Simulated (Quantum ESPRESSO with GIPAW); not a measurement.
## 1H and 13C NMR of CH3I, calculated

Wanted: NMR shieldings for each site of CH3I.

Program: Quantum ESPRESSO with GIPAW 8.0dev (patched build). Level of theory: DFT, PBEsol, plane-wave PAW (pslibrary 1.0.0 recipes), scalar-relativistic, GIPAW; a patched development version of the program. Results are calculated unless marked as measured.

## Step 1: The starting structure

The structure is orthorhombic, space group Pnma (No. 62). Conventional cell: a = 4.775 Å, b = 7.237 Å, c = 10.251 Å, α = 90.00°, β = 90.00°, γ = 90.00°. Nearest to I lie 1 C at 2.15 Å. C has 3 H at 1.10 Å and 1 I at 2.15 Å nearest. H has 1 C at 1.10 Å nearest. H has 1 C at 1.10 Å nearest. Farther neighbours and most contacts between anions are not listed.

The cell is a computed entry of the Materials Project; it need not be the form that is stable at ambient conditions.

This structure had its atoms relaxed beforehand (DFT, PBEsol, plane-wave PAW (pslibrary 1.0.0 recipes), Quantum ESPRESSO with GIPAW), starting from the database entry, since shieldings follow bond lengths closely.

## Step 2: Ground state

The shielding is a linear response of the occupied states, which this run provides. It is converged far beyond what an energy needs, since the response uses the wavefunctions themselves. No empty states are asked for: the response is solved without them. The mesh has a spacing of 0.29 Å⁻¹ at most. The PAW files were made with ld1.x from the pslibrary 1.0.0 recipes, with GIPAW reconstruction switched on.

File scf.in:

```
&control
  calculation = 'scf'
  prefix = 'x'
  outdir = './tmp/'
  pseudo_dir = './'
/
&system
  ibrav = 0
  nat = 20
  ntyp = 3
  ecutwfc = 55
  ecutrho = 330
  nbnd = 28
/
&electrons
  conv_thr = 1.0d-10
  mixing_beta = 0.7
  electron_maxstep = 100
/
ATOMIC_SPECIES
  I 126.904 I.pbesol-n-kjpaw_psl.1.0.0-gipaw.UPF
  C 12.011 C.pbesol-n-kjpaw_psl.1.0.0-gipaw.UPF
  H 1.008 H.pbesol-kjpaw_psl.1.0.0-gipaw.UPF
CELL_PARAMETERS angstrom
  4.77516700 0.00000000 0.00000000
  0.00000000 7.23731300 0.00000000
  0.00000000 0.00000000 10.25082100
ATOMIC_POSITIONS crystal
  I 0.89535237 0.75000000 0.89110534
  I 0.39535237 0.75000000 0.60889466
  I 0.10464763 0.25000000 0.10889466
  I 0.60464763 0.25000000 0.39110534
  C 0.66546546 0.75000000 0.07129630
  C 0.16546546 0.75000000 0.42870370
  C 0.33453454 0.25000000 0.92870370
  C 0.83453454 0.25000000 0.57129630
  H 0.27384407 0.37583309 0.87616129
  H 0.77384407 0.12416691 0.62383871
  H 0.72615593 0.87583309 0.12383871
  H 0.22615593 0.62416691 0.37616129
  H 0.72615593 0.62416691 0.12383871
  H 0.22615593 0.87583309 0.37616129
  H 0.27384407 0.12416691 0.87616129
  H 0.77384407 0.37583309 0.62383871
  H 0.44226519 0.75000000 0.04577434
  H 0.94226519 0.75000000 0.45422566
  H 0.55773481 0.25000000 0.95422566
  H 0.05773481 0.25000000 0.54577434
K_POINTS automatic
  5 3 3 0 0 0
```

Run with:

```console
$ mpirun -np 4 pw.x -nk 4 -in scf.in > scf.out
```

What it wrote:

```text
[...]
as large as its charge; the limit is 4.5
     Functions over the limit replaced by smooth ones with the moment of the charge, as mend_augmentation asks: 1
     This moves results (see INPUT_PW). Waves and levels in the save fit builds from 8.0dev_s219 on
     using ibrav=0 with symmetry is DISCOURAGED, use correct ibrav instead

     bravais-lattice index     =            0
     lattice parameter (alat)  =       9.0238  a.u.
     unit-cell volume          =    2390.6785 (a.u.)^3
     number of atoms/cell      =           20
     number of atomic types    =            3
     number of electrons       =        56.00
     number of Kohn-Sham states=           28
     kinetic-energy cutoff     =      55.0000  Ry
     charge density cutoff     =     330.0000  Ry
     scf convergence threshold =      1.0E-10
     mixing beta               =       0.7000
     number of iterations used =            8  plain     mixing
     Exchange-correlation= SLA-PW-PSX-PSC
                           (   1   4  10   8   0   0   0)
[...]
I                 7.00   126.90400     I ( 1.00)
     C                 4.00    12.01100     C ( 1.00)
     H                 1.00     1.00800     H ( 1.00)

      8 Sym. Ops., with inversion, found ( 6 have fractional translation)
[...]
number of k points=    12
[...]
Dense  grid:   241995 G-vectors     FFT dimensions: (  54,  80, 120)

     Smooth grid:   131709 G-vectors     FFT dimensions: (  48,  72,  96)

     Check: negative core charge=   -0.000003

     Initial potential from superposition of free atoms

     starting charge      55.9994, renormalised to      56.0000
     Starting wfcs are   44 randomized atomic wfcs

     Self-consistent Calculation

     iteration #  1     ecut=    55.00 Ry     beta= 0.70
     Davidson diagonalization with overlap
     ethr =  1.00E-02,  avg # of iterations =  2.0

     total energy              =   -1577.17778480 Ry
     estimated scf accuracy    <       2.29649586 Ry

     iteration #  2     ecut=    55.00 Ry     beta= 0.70
     Davidson diagonalization with overlap
     ethr =  4.10E-03,  avg # of iterations =  3.2

     total energy              =   -1577.81697356 Ry
     estimated scf accuracy    <       1.53837256 Ry

     iteration #  3     ecut=    55.00 Ry     beta= 0.70
     Davidson diagonalization with overlap
     ethr =  2.75E-03,  avg # of iterations =  2.2

     total energy              =   -1577.96532181 Ry
     estimated scf accuracy    <       0.10096224 Ry

[...]
total energy              =   -1578.06114087 Ry
[...]
iteration # 17     ecut=    55.00 Ry     beta= 0.70
     Davidson diagonalization with overlap
     ethr =  2.06E-12,  avg # of iterations =  4.2

     total energy              =   -1578.06114087 Ry
     estimated scf accuracy    <          1.3E-10 Ry

     iteration # 18     ecut=    55.00 Ry     beta= 0.70
     Davidson diagonalization with overlap
     ethr =  2.28E-13,  avg # of iterations =  3.5

     End of self-consistent calculation
     [one-electron energies left out]

!    total energy              =   -1578.06114087 Ry
     total all-electron energy =    -57225.417038 Ry
     estimated scf accuracy    <          4.6E-11 Ry

     The total energy is the sum of the following terms:
     one-electron contribution =     -46.30676256 Ry
     hartree contribution      =      42.56798856 Ry
     xc contribution           =     -89.06372613 Ry
     ewald contribution        =     -99.49337185 Ry
     one-center paw contrib.   =   -1385.76526887 Ry

     convergence has been achieved in  18 iterations
[...]
JOB DONE.
```

Elapsed: 1.7 min, on 4 MPI ranks of Arm Neoverse V1, shared host; peak memory 1.7 GiB; 6.9 min of CPU time.

It converged in 18 cycles to an estimated accuracy of 5e-11 Ry, on 12 irreducible k-points.

## Step 3: GIPAW: job nmr

The job finds the current that a weak uniform field induces (applied as a long wave, q_gipaw) and the field that this current makes at each nucleus. On atoms with p or d valence electrons much of the paramagnetic part arises close to the nucleus, where the PAW partial waves rebuild the true states. pawproj makes the reconstruction use the PAW data sets' own projectors.

File nmr.in:

```
&inputgipaw
  job = 'nmr'
  prefix = 'x'
  tmp_dir = './tmp/'
  restart_mode = 'from_scratch'
  verbosity = 'low'
  q_gipaw = 0.01
  spline_ps = .true.
  conv_threshold = 1.0d-11
  use_nmr_macroscopic_shape = .false.
  pawproj(1) = .true.
  pawproj(2) = .true.
  pawproj(3) = .true.
/
```

Run with:

```console
$ mpirun -np 4 gipaw.x -in nmr.in > nmr.out
```

What it wrote:

```text
[banner, memory and clock lines left out]
[a note of our patched build left out]

     Parallelizing q-star over 1 images

     IMPORTANT: XC functional enforced from input :
     Exchange-correlation= PBESOL
                           (   1   4  10   8   0   0   0)
     Any further DFT definition will be discarded
     Please, verify this is what you really want

     In I.pbesol-n-kjpaw_psl.1.0.0-gipaw.UPF the largest augmentation function (projectors 1 and 4, L = 1) is 6.5 times
     as large as its charge; the limit is 4.5
     Functions over the limit replaced by smooth ones with the moment of the charge, as in the saved run: 1

     Check: negative core charge=   -0.000003
[...]
projs nearly linearly dependent: l=0  n1,n2= 1, 2  s=  0.99970544
[...]
alpha_pv=     25.8937 eV

     spline_ps is .false., expect some extrapolation errors

     q-space interpolation up to    66.00 Rydberg

     GIPAW job: nmr
     NMR macroscopic correction: no
[...]
Computing the magnetic susceptibility     isolve=0    ethr=  0.1000E-10
     Starting from scratch
     k-point #    1 of    12      pool #  1    cpu time:       2.0
[...]
End of magnetic susceptibility calculation

     f-sum rule (1st term):
           -57.8875          0.0000          0.0000
             0.0000        -57.8930          0.0000
             0.0000          0.0000        -57.8812

     f-sum rule (2nd term):
            -0.1109          0.0000          0.0000
             0.0000         -0.1059          0.0000
             0.0000          0.0000         -0.1161

     f-sum rule (should be   -57.9973):
           -57.9984          0.0000          0.0000
             0.0000        -57.9989          0.0000
             0.0000          0.0000        -57.9973

[... susceptibilities left out ...]
     Contributions to the NMR chemical shifts: -------------------------------

     Macroscopic shape contribution in ppm:                    0.00
             0.0000          0.0000          0.0000
             0.0000          0.0000          0.0000
             0.0000          0.0000          0.0000

     Core contribution in ppm:

     Atom  1  I   pos: (  0.895352  1.136711  1.912930)  core sigma:        5695.55
     Atom  2  I   pos: (  0.395352  1.136711  1.307110)  core sigma:        5695.55
     Atom  3  I   pos: (  0.104648  0.378904  0.233763)  core sigma:        5695.55
     Atom  4  I   pos: (  0.604648  0.378904  0.839583)  core sigma:        5695.55
     Atom  5  C   pos: (  0.665465  1.136711  0.153051)  core sigma:         199.99
     Atom  6  C   pos: (  0.165465  1.136711  0.920296)  core sigma:         199.99
     Atom  7  C   pos: (  0.334535  0.378904  1.993642)  core sigma:         199.99
     Atom  8  C   pos: (  0.834535  0.378904  1.226398)  core sigma:         199.99
     Atom  9  H   pos: (  0.273844  0.569618  1.880850)  core sigma:           0.00
     Atom 10  H   pos: (  0.773844  0.188189  1.339191)  core sigma:           0.00
     Atom 11  H   pos: (  0.726156  1.327425  0.265844)  core sigma:           0.00
     Atom 12  H   pos: (  0.226156  0.945997  0.807503)  core sigma:           0.00
     Atom 13  H   pos: (  0.726156  0.945997  0.265844)  core sigma:           0.00
     Atom 14  H   pos: (  0.226156  1.327425  0.807503)  core sigma:           0.00
     Atom 15  H   pos: (  0.273844  0.188189  1.880850)  core sigma:           0.00
     Atom 16  H   pos: (  0.773844  0.569618  1.339191)  core sigma:           0.00
     Atom 17  H   pos: (  0.442265  1.136711  0.098263)  core sigma:           0.00
     Atom 18  H   pos: (  0.942265  1.136711  0.975083)  core sigma:           0.00
     Atom 19  H   pos: (  0.557735  0.378904  2.048430)  core sigma:           0.00
     Atom 20  H   pos: (  0.057735  0.378904  1.171610)  core sigma:           0.00

     Bare contribution in ppm:

     Atom  1  I   pos: (  0.895352  1.136711  1.912930)  bare sigma:          43.39
[...]
Atom  2  I   pos: (  0.395352  1.136711  1.307110)  bare sigma:          43.39
[...]
Atom  3  I   pos: (  0.104648  0.378904  0.233763)  bare sigma:          43.39
[...]
Atom  4  I   pos: (  0.604648  0.378904  0.839583)  bare sigma:          43.39
[...]
Atom  5  C   pos: (  0.665465  1.136711  0.153051)  bare sigma:           1.48
[...]
Atom  6  C   pos: (  0.165465  1.136711  0.920296)  bare sigma:           1.48
[...]
Atom  7  C   pos: (  0.334535  0.378904  1.993642)  bare sigma:           1.48
[...]
Atom  8  C   pos: (  0.834535  0.378904  1.226398)  bare sigma:           1.48
[...]
Atom  9  H   pos: (  0.273844  0.569618  1.880850)  bare sigma:          19.67
[...]
Atom 10  H   pos: (  0.773844  0.188189  1.339191)  bare sigma:          19.67
[...]
Atom 11  H   pos: (  0.726156  1.327425  0.265844)  bare sigma:          19.67
[...]
Atom 12  H   pos: (  0.226156  0.945997  0.807503)  bare sigma:          19.67
[...]
Atom 13  H   pos: (  0.726156  0.945997  0.265844)  bare sigma:          19.67
[...]
Atom 13  H   pos: (  0.726156  0.945997  0.265844)  para_oo sigma:           0.00
[...]
Atom 14  H   pos: (  0.226156  1.327425  0.807503)  para_oo sigma:           0.00
[...]
Atom 15  H   pos: (  0.273844  0.188189  1.880850)  para_oo sigma:           0.00
[...]
Atom 16  H   pos: (  0.773844  0.569618  1.339191)  para_oo sigma:           0.00
[...]
Atom 17  H   pos: (  0.442265  1.136711  0.098263)  para_oo sigma:           0.00
[...]
Atom 18  H   pos: (  0.942265  1.136711  0.975083)  para_oo sigma:           0.00
[...]
Atom 19  H   pos: (  0.557735  0.378904  2.048430)  para_oo sigma:           0.00
[...]
Atom 20  H   pos: (  0.057735  0.378904  1.171610)  para_oo sigma:           0.00
[...]
Paramagnetic US L_R Q_R contribution in ppm:

     Atom  1  I   pos: (  0.895352  1.136711  1.912930)  para_lq sigma:         918.06
[...]
Atom  2  I   pos: (  0.395352  1.136711  1.307110)  para_lq sigma:         918.06
[...]
Atom  3  I   pos: (  0.104648  0.378904  0.233763)  para_lq sigma:         918.06
[...]
Atom  4  I   pos: (  0.604648  0.378904  0.839583)  para_lq sigma:         918.06
[...]
Atom  5  C   pos: (  0.665465  1.136711  0.153051)  para_lq sigma:         -25.64
[...]
Atom  6  C   pos: (  0.165465  1.136711  0.920296)  para_lq sigma:         -25.64
[...]
Atom  7  C   pos: (  0.334535  0.378904  1.993642)  para_lq sigma:         -25.64
[...]
Atom  8  C   pos: (  0.834535  0.378904  1.226398)  para_lq sigma:         -25.64
[...]
Atom  9  H   pos: (  0.273844  0.569618  1.880850)  para_lq sigma:           0.00
[...]
Atom 10  H   pos: (  0.773844  0.188189  1.339191)  para_lq sigma:           0.00
[...]
Atom 11  H   pos: (  0.726156  1.327425  0.265844)  para_lq sigma:           0.00
[...]
Atom 12  H   pos: (  0.226156  0.945997  0.807503)  para_lq sigma:           0.00
[...]
Atom 13  H   pos: (  0.726156  0.945997  0.265844)  para_lq sigma:           0.00
[...]
Atom 14  H   pos: (  0.226156  1.327425  0.807503)  para_lq sigma:           0.00
[...]
Atom 15  H   pos: (  0.273844  0.188189  1.880850)  para_lq sigma:           0.00
[...]
Atom 16  H   pos: (  0.773844  0.569618  1.339191)  para_lq sigma:           0.00
[...]
Atom 17  H   pos: (  0.442265  1.136711  0.098263)  para_lq sigma:           0.00
[...]
Atom 18  H   pos: (  0.942265  1.136711  0.975083)  para_lq sigma:           0.00
[...]
Atom 19  H   pos: (  0.557735  0.378904  2.048430)  para_lq sigma:           0.00
[...]
Atom 20  H   pos: (  0.057735  0.378904  1.171610)  para_lq sigma:           0.00
[...]
Total NMR chemical shifts in ppm: ---------------------------------------
     (adopting the Simpson convention for anisotropy and asymmetry)-----------

     Atom  1  I   pos: (  0.895352  1.136711  1.912930)  Total sigma:        3895.68
          3795.5022          0.0000       -697.8503
             0.0000       3375.9054         -0.0000
          -677.6146         -0.0000       4515.6241

     I       1    anisotropy:   1554.26    eta:    0.0033
[...]
Atom  2  I   pos: (  0.395352  1.136711  1.307110)  Total sigma:        3895.68
[... its tensor is left out ...]
     Atom  3  I   pos: (  0.104648  0.378904  0.233763)  Total sigma:        3895.68
[... its tensor is left out ...]
     Atom  4  I   pos: (  0.604648  0.378904  0.839583)  Total sigma:        3895.68
[... its tensor is left out ...]
     Atom  5  C   pos: (  0.665465  1.136711  0.153051)  Total sigma:         151.21
           148.0803          0.0000        -14.7840
             0.0000        143.0357         -0.0000
           -15.0470         -0.0000        162.5268

     C       5    anisotropy:     30.99    eta:    0.2083
[...]
Atom  6  C   pos: (  0.165465  1.136711  0.920296)  Total sigma:         151.21
[... its tensor is left out ...]
     Atom  7  C   pos: (  0.334535  0.378904  1.993642)  Total sigma:         151.21
[... its tensor is left out ...]
     Atom  8  C   pos: (  0.834535  0.378904  1.226398)  Total sigma:         151.21
[... its tensor is left out ...]
     Atom  9  H   pos: (  0.273844  0.569618  1.880850)  Total sigma:          20.75
            16.8816         -1.5817         -0.9824
            -1.5822         23.5857         -4.9483
            -1.2985         -5.5071         21.7702

     H       9    anisotropy:     10.89    eta:    0.5253
[...]
Atom 10  H   pos: (  0.773844  0.188189  1.339191)  Total sigma:          20.75
[... its tensor is left out ...]
     Atom 11  H   pos: (  0.726156  1.327425  0.265844)  Total sigma:          20.75
[... its tensor is left out ...]
     Atom 12  H   pos: (  0.226156  0.945997  0.807503)  Total sigma:          20.75
[... its tensor is left out ...]
     Atom 13  H   pos: (  0.726156  0.945997  0.265844)  Total sigma:          20.75
[... its tensor is left out ...]
     Atom 14  H   pos: (  0.226156  1.327425  0.807503)  Total sigma:          20.75
[... its tensor is left out ...]
     Atom 15  H   pos: (  0.273844  0.188189  1.880850)  Total sigma:          20.75
[... its tensor is left out ...]
     Atom 16  H   pos: (  0.773844  0.569618  1.339191)  Total sigma:          20.75
[... its tensor is left out ...]
     Atom 17  H   pos: (  0.442265  1.136711  0.098263)  Total sigma:          20.35
            28.2321          0.0000          0.7533
             0.0000         15.8659          0.0000
            -0.5123         -0.0000         16.9537

     H      17    anisotropy:     11.82    eta:    0.1378
[...]
Atom 18  H   pos: (  0.942265  1.136711  0.975083)  Total sigma:          20.35
[... its tensor is left out ...]
     Atom 19  H   pos: (  0.557735  0.378904  2.048430)  Total sigma:          20.35
[... its tensor is left out ...]
     Atom 20  H   pos: (  0.057735  0.378904  1.171610)  Total sigma:          20.35
[... its tensor is left out ...]
```

Run time: 13 min. Hardware: 4 MPI ranks; peak memory 0.99 GiB; 52 min of CPU time.

(Part 1 of 2 ends here.)

[Banner, clock, file and message-heading lines were taken out of the pw.x and gipaw.x logs.]

[Logs are printed without paths, hosts, clocks, repeated set-up lines and the standing remarks that a program may print on its own settings, such as how far it seeks lower states.]

[Hosts, paths, dates, database ids (printed as entryN), source tags and the programs' standing remarks are cut or masked in the printed files.]

[Where no reference line passes its bar on scatter, no shift is given, so a measured shift of this compound may stand uncompared.]
